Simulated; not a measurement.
## GdFe2Si2: parallel and opposed starts

Does GdFe2Si2 prefer parallel or opposed moments?

Method: LDA with U = 4.8 eV on Gd f; plane-wave spin-polarised DFT, collinear, default PAW files, self-consistent single point.

## (1) The structure

The structure is tetragonal, space group I4/mmm (No. 139). The conventional cell has a = 3.901 Å, b = 3.901 Å, c = 9.899 Å, α = 90.00°, β = 90.00°, γ = 90.00°. Gd has 10 Si at 3.04 to 3.66 Å and 8 Fe at 3.15 Å nearest. Nearest to Fe lie 4 Si at 2.28 Å and 4 Fe at 2.76 Å and 4 Gd at 3.15 Å. Si has 4 Fe at 2.28 Å and 5 Si at 2.58 to 3.64 Å and 5 Gd at 3.04 to 3.66 Å nearest. Farther neighbours are not listed.

## (2) Order 1, typed as ferro +++

A self-consistent run from these starting moments shows which magnetic state they lead to.

All moments start parallel, the simplest order.

Contents of input.yaml:

```yaml
crystal:
  lattice:
    - [-1.9504315597, 1.9504315597, 4.949544915]
    - [1.9504315597, -1.9504315597, 4.949544915]
    - [1.9504315597, 1.9504315597, -4.949544915]
  atoms:
    - { symbol: Gd, position: [0.0, 0.0, 0.0], spin: 7.0 }
    - { symbol: Fe, position: [0.25, 0.75, 0.5], spin: 2.8 }
    - { symbol: Fe, position: [0.75, 0.25, 0.5], spin: 2.8 }
    - { symbol: Si, position: [0.36974007, 0.36974007, 0.0] }
    - { symbol: Si, position: [0.63025993, 0.63025993, 0.0] }
magnetization:
  spin_polarized: true
kpoints:
  mp_grid: { grid: [12, 12, 12] }
hamiltonian:
  xc: lda
  hubbard:
    sites: [{ species: Gd, l: f, u_eff: 4.8 }]
    projectors: ortho-atomic
scf:
  occupations: { method: fermi_dirac, width: 0.1 }
  lower_state_search: "off"
checkpoint:
  write: ground.run
  compress: false
  write_wavefunctions: false
  write_every: 100000
```

Command:

```
dft run input.yaml --threads 4 --pin off --max-ram 8192MiB --backend cpu --events-out ev --progress --plain --runs-dir out
```

Numbers of over 12 decimals in the logs are rounded to 6 here.

The program printed:

```text
basis.fft_grid_basis auto: the FFT boxes are laid along the combinations [[1, 0, 1], [0, 1, 1], [0, 0, 1]] of the cell's own vectors, 3.901, 3.901 and 5.666 Å long. The dense box has 27×27×40 points. Along the cell's own vectors, as sized, it would have 40×40×40, 2.19 times as many. Of the 16 symmetry operations that the crystal satisfies within crystal.symmetry.tolerance (time reversal apart; of a slab, those that k [...]
Engine: dft, aarch64-unknown-linux-gnu
Pseudopotentials: kind: paw
Pseudopotential: Gd, paw, valence charge 18, recommended cutoff 420 eV (normal), Gd.paw
Pseudopotential: Fe, paw, valence charge 16, recommended cutoff 420 eV (normal), Fe.paw
Pseudopotential: Si, paw, valence charge 4, recommended cutoff 420 eV (normal), Si.paw
Functional definition: SPW92
  exchange = slater_x
  correlation = pw_c
Crystal: 5 atoms, lattice volume = 75.316 Å³
Basis set: ecut = 420 eV, 1517 PW (Γ), FFT grids on a1+a3, a2+a3, a3
Bands: 43, of which v1, the nominal top of the filled ones, is band 29 counted from 1 (28 counted from 0)
Symmetry: 16 space group operations
Space group: I4/mmm (ITA 139), of the structure as read, at distance tolerance 4.2e-5 Å
Magnetic group: BNS 139.531 (UNI 1191), of the structure as read, at distance tolerance 4.2e-5 Å
k-points: 163 of 1728
Non-local potential: Gd, projectors of the file, l = 0: 3, l = 1: 2, l = 2: 2, l = 3: 3
Non-local potential: Fe, projectors of the file, l = 0: 3, l = 1: 2, l = 2: 3, l = 3: 1
Non-local potential: Si, projectors of the file, l = 0: 2, l = 1: 2, l = 2: 2
PAW form: soft (Blöchl's): semilocal exchange-correlation on the pseudo side does not see the compensation charge
PAW frozen core: Gd, regenerated for the run's functional, and the local potential with it (the file was generated under x = pbe(κ = 0.804, μ = 0.219515), c = pbe(β = 0.066725))
PAW frozen core: Fe, regenerated for the run's functional, and the local potential with it (the file was generated under x = pbe(κ = 0.804, μ = 0.219515), c = pbe(β = 0.066725))
PAW frozen core: Si, regenerated for the run's functional, and the local potential with it (the file was generated under x = pbe(κ = 0.804, μ = 0.219515), c = pbe(β = 0.066725))
PAW one-centre angular grid: Gd, 590 points (default); XC on 64 Gauss nodes
PAW one-centre angular grid: Fe, 590 points (default); XC on 64 Gauss nodes
PAW one-centre angular grid: Si, 110 points (default); XC on 64 Gauss nodes
Initial density: superposition of atomic densities (chi_scale 0.1, normalization cell, long waves kept (reshape's long-wave potential 0.00 eV rms))
Starting moments: Σ|m| = 12.6 μB on 3 of 5 sites
Initial wavefunctions: pseudopotential atomic-orbital guess
Functional: x = slater, c = lda
SCF iter   1: F=—  HF=-19185.196853 eV  |F-HF|=—  |Δ(HF+E_count)|=         —  Δρ=1.96e-1 (↑1.93e-1 ↓1.96e-1)  dr2=7.73e0  dr2_m=2.35e1  M=10.959 μB ∫|m|=11.297 μB  β_m=0.30  ethr=3.10e-3  ⟨swp⟩=6.4  Hψ=53743  notcnv=0
preconditioner: auto → Kerker (q_TF=auto, 2.612 Å⁻¹)  [metal: Δε(μ)=0.000 eV  Ē_g=9.765 eV  σ=0.100 eV  W_gap=0.00  n_scr=32 (ndim 8)  ℏωp=27.1 eV  f_vac=0.000  D(μ)=5.34/eV (n_scr^D=60)]
spin=Collinear: Kerker preconditioning applied to the charge; magnetization (m = ρ↑ − ρ↓) channel mixes plain (no charge-response kernel on spin).
SCF iter   2: F=—  HF=-19185.920138 eV  |F-HF|=—  |Δ(HF+E_count)|=   7.23e-1  Δρ=1.55e-1 (↑1.24e-1 ↓1.55e-1)  dr2=2.77e0  dr2_m=1.33e1  M=10.201 μB ∫|m|=10.585 μB  β_m=0.30  ethr=3.10e-3  ⟨swp⟩=2.9  Hψ=31490  notcnv=0  defer=570
SCF iter   3: F=—  HF=-19186.604305 eV  |F-HF|=—  |Δ(HF+E_count)|=   6.84e-1  Δρ=1.06e-1 (↑1.01e-1 ↓1.06e-1)  dr2=6.71e-1  dr2_m=7.19e0  M=9.947 μB ∫|m|=10.361 μB  β_m=0.30  ethr=3.10e-3  ⟨swp⟩=2.4  Hψ=20052  notcnv=0  defer=732
SCF iter   4: F=—  HF=-19186.903349 eV  |F-HF|=—  |Δ(HF+E_count)|=   2.99e-1  Δρ=8.12e-2 (↑7.52e-2 ↓8.12e-2)  dr2=1.79e-1  dr2_m=4.20e0  M=9.683 μB ∫|m|=10.108 μB  β_m=0.30  ethr=1.16e-3  ⟨swp⟩=2.6  Hψ=24803  notcnv=0  defer=785
SCF iter   5: F=—  HF=-19187.182086 eV  |F-HF|=—  |Δ(HF+E_count)|=   2.79e-1  Δρ=6.15e-2 (↑5.83e-2 ↓6.15e-2)  dr2=5.93e-2  dr2_m=2.46e0  M=9.439 μB ∫|m|=9.866 μB  β_m=0.30  ethr=3.09e-4  ⟨swp⟩=2.7  Hψ=19147  notcnv=0  defer=642
SCF iter   6: F=—  HF=-19187.342410 eV  |F-HF|=—  |Δ(HF+E_count)|=   1.60e-1  Δρ=4.64e-2 (↑4.64e-2 ↓4.53e-2)  dr2=1.83e-3  dr2_m=1.45e0  M=9.258 μB ∫|m|=9.674 μB  β_m=0.30  ethr=1.02e-4  ⟨swp⟩=2.8  Hψ=22807  notcnv=0  defer=637
SCF iter   7: F=—  HF=-19187.448767 eV  |F-HF|=—  |Δ(HF+E_count)|=   1.06e-1  Δρ=3.76e-2 (↑3.76e-2 ↓3.62e-2)  dr2=2.55e-3  dr2_m=9.39e-1  M=9.069 μB ∫|m|=9.472 μB  β_m=0.30  ethr=3.16e-6  ⟨swp⟩=2.0  Hψ=25356  notcnv=0  defer=637
SCF iter   8: F=—  HF=-19187.519670 eV  |F-HF|=—  |Δ(HF+E_count)|=   7.09e-2  Δρ=3.06e-2 (↑3.06e-2 ↓2.95e-2)  dr2=2.50e-3  dr2_m=6.22e-1  M=8.924 μB ∫|m|=9.308 μB  β_m=0.30  ethr=3.16e-6  ⟨swp⟩=2.0  Hψ=25009  notcnv=0  defer=643
SCF iter   9: F=—  HF=-19187.566589 eV  |F-HF|=—  |Δ(HF+E_count)|=   4.69e-2  Δρ=2.51e-2 (↑2.45e-2 ↓2.51e-2)  dr2=2.82e-3  dr2_m=4.24e-1  M=8.803 μB ∫|m|=9.167 μB  β_m=0.30  ethr=3.16e-6  ⟨swp⟩=2.0  Hψ=22962  notcnv=0  defer=645
Mixer restart at iter 9: flushing history
spin-set hold released at iteration 9 (site moments contracting): the magnetisation degrees of freedom join the quasi-Newton model from the next iteration; the mixer history was flushed
[...]
SCF iter  42: F=—  HF=-19187.712120 eV  |F-HF|=—  |Δ(HF+E_count)|=   1.10e-3  Δρ=1.70e-3 (↑1.70e-3 ↓6.82e-4)  dr2=5.32e-3  dr2_m=3.39e-4  M=6.756 μB ∫|m|=7.713 μB  β_m=0.00  ethr=2.43e-8  ⟨swp⟩=3.6  Hψ=28792  notcnv=0  defer=1082
SCF iter  43: F=—  HF=-19187.712418 eV  |F-HF|=—  |Δ(HF+E_count)|=   2.98e-4  Δρ=7.98e-4 (↑7.98e-4 ↓7.53e-4)  dr2=2.44e-3  dr2_m=2.48e-5  M=6.610 μB ∫|m|=7.879 μB  β_m=0.00  ethr=2.43e-8  ⟨swp⟩=4.0  Hψ=31920  notcnv=0  defer=1082
SCF iter  44: F=—  HF=-19187.712150 eV  |F-HF|=—  |Δ(HF+E_count)|=   2.68e-4  Δρ=1.16e-3 (↑1.16e-3 ↓3.08e-4)  dr2=1.32e-3  dr2_m=2.47e-4  M=6.463 μB ∫|m|=8.049 μB  β_m=0.01  ethr=2.43e-8  ⟨swp⟩=3.4  Hψ=28861  notcnv=0  defer=1089
SCF iter  45: F=—  HF=-19187.712208 eV  |F-HF|=—  |Δ(HF+E_count)|=   5.77e-5  Δρ=2.82e-4 (↑2.82e-4 ↓2.52e-4)  dr2=9.49e-5  dr2_m=2.80e-5  M=6.592 μB ∫|m|=7.899 μB  β_m=0.51  ethr=2.43e-8  ⟨swp⟩=3.3  Hψ=28777  notcnv=0  defer=1106
SCF iter  46: F=—  HF=-19187.712214 eV  |F-HF|=—  |Δ(HF+E_count)|=   5.99e-6  Δρ=1.39e-4 (↑1.39e-4 ↓1.34e-4)  dr2=4.87e-6  dr2_m=1.14e-5  M=6.531 μB ∫|m|=7.970 μB  β_m=0.75  ethr=2.43e-8  ⟨swp⟩=3.0  Hψ=25782  notcnv=0  defer=1108
SCF iter  47: F=—  HF=-19187.711909 eV  |F-HF|=—  |Δ(HF+E_count)|=   3.05e-4  Δρ=5.88e-4 (↑2.78e-4 ↓5.88e-4)  dr2=1.83e-4  dr2_m=1.20e-4  M=6.707 μB ∫|m|=7.769 μB  β_m=0.88  ethr=8.39e-9  ⟨swp⟩=4.3  Hψ=34950  notcnv=0  defer=1108  recentre
SCF iter  48: F=—  HF=-19187.712022 eV  |F-HF|=—  |Δ(HF+E_count)|=   1.14e-4  Δρ=4.72e-4 (↑2.43e-4 ↓4.72e-4)  dr2=9.70e-5  dr2_m=8.44e-5  M=6.674 μB ∫|m|=7.806 μB  β_m=0.94  ethr=8.39e-9  ⟨swp⟩=2.8  Hψ=25261  notcnv=0  defer=1107
SCF iter  49: F=—  HF=-19187.712227 eV  |F-HF|=—  |Δ(HF+E_count)|=   2.05e-4  Δρ=4.97e-5 (↑4.97e-5 ↓4.72e-5)  dr2=3.17e-7  dr2_m=1.46e-6  M=6.545 μB ∫|m|=7.954 μB  β_m=0.68  ethr=8.39e-9  ⟨swp⟩=3.8  Hψ=29792  notcnv=0  defer=1107
SCF iter  50: F=—  HF=-19187.712229 eV  |F-HF|=—  |Δ(HF+E_count)|=   2.40e-6  Δρ=2.09e-5 (↑2.09e-5 ↓1.48e-5)  dr2=1.06e-6  dr2_m=8.07e-9  M=6.556 μB ∫|m|=7.941 μB  β_m=0.51  ethr=5.46e-10  ⟨swp⟩=3.0  Hψ=27166  notcnv=0  defer=1105
SCF iter  51: F=-19187.712229 eV  HF=-19187.712229 eV  |F-HF|=2.14e-9  |Δ(HF+E_count)|=   1.24e-7  Δρ=5.97e-6 (↑5.71e-6 ↓5.97e-6)  dr2=3.58e-9  dr2_m=2.26e-8  M=6.558 μB ∫|m|=7.939 μB  ethr=1.72e-10  ⟨swp⟩=1.9  Hψ=32884  notcnv=0
SCF 1 converged in 51 iterations: F = -19187.712229 eV  dr2 = 3.58e-9
  greatest PAW one-centre occupation: 1.001 electrons in one spin orbital (limit 2), on the Fe atom at site 2 (counted from 0), in its partial waves of l = 1
SCF converged after 51 iterations
Magnetization: 6.5578 μB (32.2789 up, 25.7211 down)
Absolute magnetization: 7.9398 μB (∫|ρ↑−ρ↓|, with the PAW one-centre terms)
Spin contamination: 0.5926 ħ² per cell (⟨S²⟩ above its minimum at these occupations)
Per-site moments (μB) at R_I (Å): [(7.068068, 1.255997), (-0.327300, 0.941473), (-0.327300, 0.941473), (0.00418152, 0.941473), (0.00418152, 0.941473)]
Free energy (F): -19187.712229 eV
Harris-Foulkes:  -19187.712229 eV  (|F-HF|=2.14e-9)
Internal energy: -19187.548577 eV  (E = F + TS)
E sigma→0 (E₀):  -19187.630403 eV
Entropy (-TS):   -0.163652 eV (-32.730 meV/atom)
Fermi energy:    14.353404 eV
--- Per-component energies (eV) ---
  E_band       = -473.220489
  E_kinetic    = 1206.411071
  E_local      = -7605.117380  (includes V_loc(G=0)·N_el)
  E_nonlocal   = 782.353993
  E_hartree    = 3262.865464
  E_xc         = -583.228120
  E_vxc        = -660.269674  (∫ρ·V_xc dr)
  E_hubbard    = 0.113893  (on-site DFT+U / exact-exchange correction)
  E_vhub       = -16.648147  (the Hubbard potential's part of the band-sum identity)
  E_paw        = -9824.592632  (= ΣΔE_a)
  E_vpaw       = -705.682570  (= ΣTr[D̂ρ^β])
  E_aug_tail   = 0.001761  (compensation charges beyond the density's cutoff)
  E_ewald      = -6428.607393
  E_core_change = 2.250766  (= ΣΔE_core)
  E_smearing   = -0.163652  (= −TS)
  E_closure    = 0.000000  (closes the sum)
  Σ components = -19187.712229   (vs F -19187.712229, Δ=0.00e0)
Occupation matrices written to <dir>
```

The job ended after 99 s (4 threads of Arm Neoverse V1, shared host; peak memory 1.1 GiB; 6.2 min of CPU time).

Site moment by atom:

```
atom  site moment (μB)
 Gd1              7.07
 Fe2             -0.33
 Fe3             -0.33
 Si4              0.00
 Si5              0.00
```

The run ends ferrimagnetic, with moments up to 7.07 μB; some typed moments turned over.

## (3) Start 2: ferri ++−

Now an order with opposed moments, at the same cutoff and smearing.

Edit input.yaml of step 2 so:

```diff
@@ -8,3 +8,3 @@
     - { symbol: Fe, position: [0.25, 0.75, 0.5], spin: 2.8 }
-    - { symbol: Fe, position: [0.75, 0.25, 0.5], spin: 2.8 }
+    - { symbol: Fe, position: [0.75, 0.25, 0.5], spin: -2.8 }
     - { symbol: Si, position: [0.36974007, 0.36974007, 0.0] }
```

The program printed:

```text
[...]
Crystal: 5 atoms, lattice volume = 75.316 Å³
Basis set: ecut = 420 eV, 1517 PW (Γ), FFT grids on a1+a3, a2+a3, a3
Bands: 43, of which v1, the nominal top of the filled ones, is band 29 counted from 1 (28 counted from 0)
Symmetry: 8 space group operations
[...]
k-points: 163 of 1728 (time reversal used)
[...]
Starting moments: Σ|m| = 12.6 μB on 3 of 5 sites
[...]
SCF iter   1: F=—  HF=-19185.356290 eV  |F-HF|=—  |Δ(HF+E_count)|=         —  Δρ=2.10e-1 (↑1.79e-1 ↓2.10e-1)  dr2=6.70e0  dr2_m=2.39e1  M=7.574 μB ∫|m|=11.154 μB  β_m=0.30  ethr=3.10e-3  ⟨swp⟩=6.1  Hψ=53834  notcnv=0  defer=34
[...]
SCF iter  36: F=-19187.712229 eV  HF=-19187.712229 eV  |F-HF|=1.74e-8  |Δ(HF+E_count)|=   1.94e-8  Δρ=3.68e-6 (↑1.86e-6 ↓3.68e-6)  dr2=2.02e-8  dr2_m=9.90e-10  M=6.556 μB ∫|m|=7.942 μB  ethr=5.43e-11  ⟨swp⟩=1.0  Hψ=32324  notcnv=0
SCF 1 converged in 36 iterations: F = -19187.712229 eV  dr2 = 2.02e-8
[...]
SCF converged after 36 iterations
an eigenvalue changed by more than its tolerance at an iteration that met the thresholds in force, so the SCF went on 2 times, its first undamped step at iteration 33: the last check found none over its tolerance
Magnetization: 6.5557 μB (32.2778 up, 25.7222 down)
Absolute magnetization: 7.9423 μB (∫|ρ↑−ρ↓|, with the PAW one-centre terms)
[...]
Per-site moments (μB) at R_I (Å): [(7.068090, 1.255997), (-0.328407, 0.941473), (-0.328422, 0.941473), (0.00422507, 0.941473), (0.00422507, 0.941473)]
Free energy (F): -19187.712229 eV
[...]
Internal energy: -19187.548601 eV  (E = F + TS)
E sigma→0 (E₀):  -19187.630415 eV
Entropy (-TS):   -0.163628 eV (-32.726 meV/atom)
Fermi energy:    14.353532 eV
[...]
Occupation matrices written to <dir>
```

It took 2 min on 4 threads; peak memory 1.1 GiB.

Site moment by atom:

```
atom  site moment (μB)
 Gd1              7.07
 Fe2             -0.33
 Fe3             -0.33
 Si4              0.00
 Si5              0.00
```

The run ends ferrimagnetic, with moments up to 7.07 μB; some typed moments turned over.

## (4) Order 3, typed as antiferro q=(0,1/2,0) +−+−−+

Wavevectors q are in fractions of the reciprocal vectors of the first cell as typed.

The cell is doubled to 10 atoms to hold this order.

input.yaml, the sections that differ from step 3:

```yaml
crystal:
  lattice:
    - [-1.9504315597, 1.9504315597, 4.949544915]
    - [3.9008631194, -3.9008631194, 9.89908983]
    - [1.9504315597, 1.9504315597, -4.949544915]
  atoms:
    - { symbol: Gd, position: [0.0, 0.0, 0.0], spin: 7.0 }
    - { symbol: Gd, position: [0.0, 0.5, 0.0], spin: -7.0 }
    - { symbol: Fe, position: [0.25, 0.375, 0.5], spin: 2.8 }
    - { symbol: Fe, position: [0.25, 0.875, 0.5], spin: -2.8 }
    - { symbol: Fe, position: [0.75, 0.125, 0.5], spin: -2.8 }
    - { symbol: Fe, position: [0.75, 0.625, 0.5], spin: 2.8 }
    - { symbol: Si, position: [0.36974007, 0.184870035, 0.0] }
    - { symbol: Si, position: [0.36974007, 0.684870035, 0.0] }
    - { symbol: Si, position: [0.63025993, 0.315129965, 0.0] }
    - { symbol: Si, position: [0.63025993, 0.815129965, 0.0] }
kpoints:
  mp_grid: { grid: [12, 6, 12] }
# magnetization, hamiltonian, scf, checkpoint: as in step 3
```

The program printed:

```text
[...]
Crystal: 10 atoms, lattice volume = 150.632 Å³
Basis set: ecut = 420 eV, 2987 PW (Γ), FFT grids on a1+a3, a2+2a3, a3
Bands: 85, of which v1, the nominal top of the filled ones, is band 58 counted from 1 (57 counted from 0)
Symmetry: 4 space group operations
[...]
k-points: 242 of 864
[...]
Starting moments: Σ|m| = 25.2 μB on 6 of 10 sites
[...]
Free energy (F): -38375.414167 eV
[...]
Internal energy: -38375.077705 eV  (E = F + TS)
E sigma→0 (E₀):  -38375.245936 eV
Entropy (-TS):   -0.336461 eV (-33.646 meV/atom)
Fermi energy:    14.335127 eV
[...]
Occupation matrices written to <dir>
[key lines of the parts left out:]
SCF converged after 21 iterations
Magnetization: 0.0000 μB (58.0000 up, 58.0000 down)
```

Wall time 2.6 min (4 threads); peak memory 4.2 GiB; 10 min of CPU time.

Site moment by atom:

```
atom  site moment (μB)
 Gd1              7.05
 Gd2             -7.05
 Fe3              0.07
 Fe4             -0.07
 Fe5             -0.07
 Fe6              0.07
 Si7              0.00
 Si8              0.00
 Si9              0.00
Si10              0.00
```

The run ends antiferromagnetic, with moments up to 7.05 μB; some typed moments fell under 0.15 μB, 1.03 meV an atom above the first run in free energy.

## (5) Run 4 (antiferro q=(0,1/2,0) +−−++−)

A self-consistent run from these starting moments shows which magnetic state they lead to.

The cell is doubled to 10 atoms to hold this order.

input.yaml, the sections that differ from step 4:

```yaml
crystal:
  lattice:
    - [-1.9504315597, 1.9504315597, 4.949544915]
    - [3.9008631194, -3.9008631194, 9.89908983]
    - [1.9504315597, 1.9504315597, -4.949544915]
  atoms:
    - { symbol: Gd, position: [0.0, 0.0, 0.0], spin: 7.0 }
    - { symbol: Gd, position: [0.0, 0.5, 0.0], spin: -7.0 }
    - { symbol: Fe, position: [0.25, 0.375, 0.5], spin: -2.8 }
    - { symbol: Fe, position: [0.25, 0.875, 0.5], spin: 2.8 }
    - { symbol: Fe, position: [0.75, 0.125, 0.5], spin: 2.8 }
    - { symbol: Fe, position: [0.75, 0.625, 0.5], spin: -2.8 }
    - { symbol: Si, position: [0.36974007, 0.184870035, 0.0] }
    - { symbol: Si, position: [0.36974007, 0.684870035, 0.0] }
    - { symbol: Si, position: [0.63025993, 0.315129965, 0.0] }
    - { symbol: Si, position: [0.63025993, 0.815129965, 0.0] }
# magnetization, kpoints, hamiltonian, scf, checkpoint: as in step 4
```

The program printed:

```text
[...]
Crystal: 10 atoms, lattice volume = 150.632 Å³
Basis set: ecut = 420 eV, 2987 PW (Γ), FFT grids on a1+a3, a2+2a3, a3
Bands: 85, of which v1, the nominal top of the filled ones, is band 58 counted from 1 (57 counted from 0)
Symmetry: 4 space group operations
[...]
k-points: 242 of 864
[...]
Starting moments: Σ|m| = 25.2 μB on 6 of 10 sites
[...]
Free energy (F): -38375.414167 eV
[...]
Internal energy: -38375.077711 eV  (E = F + TS)
E sigma→0 (E₀):  -38375.245939 eV
Entropy (-TS):   -0.336456 eV (-33.646 meV/atom)
Fermi energy:    14.335098 eV
[...]
Occupation matrices written to <dir>
[key lines of the parts left out:]
SCF converged after 22 iterations
Magnetization: 0.0000 μB (58.0000 up, 58.0000 down)
```

The job ended after 2.5 min (4 threads; peak memory 4.2 GiB).

The run ends antiferromagnetic, with moments up to 7.05 μB; some typed moments fell under 0.15 μB, 1.03 meV an atom above the first run in free energy.

[end of part 1 of 2]

[Logs and program files are shortened in this print: banners, set-up blocks, solver, clock and traceback lines can be left out without a mark of their own.]

[Logs are printed without paths, hosts, clocks, repeated set-up lines and the standing remarks that a program may print on its own settings, such as how far it seeks lower states.]

[Hosts, paths, dates, database ids (printed as entryN), source tags and the programs' standing remarks are cut or masked in the printed files.]

[Where a cell is said to come from a database of computed structures, the database is the Materials Project.]
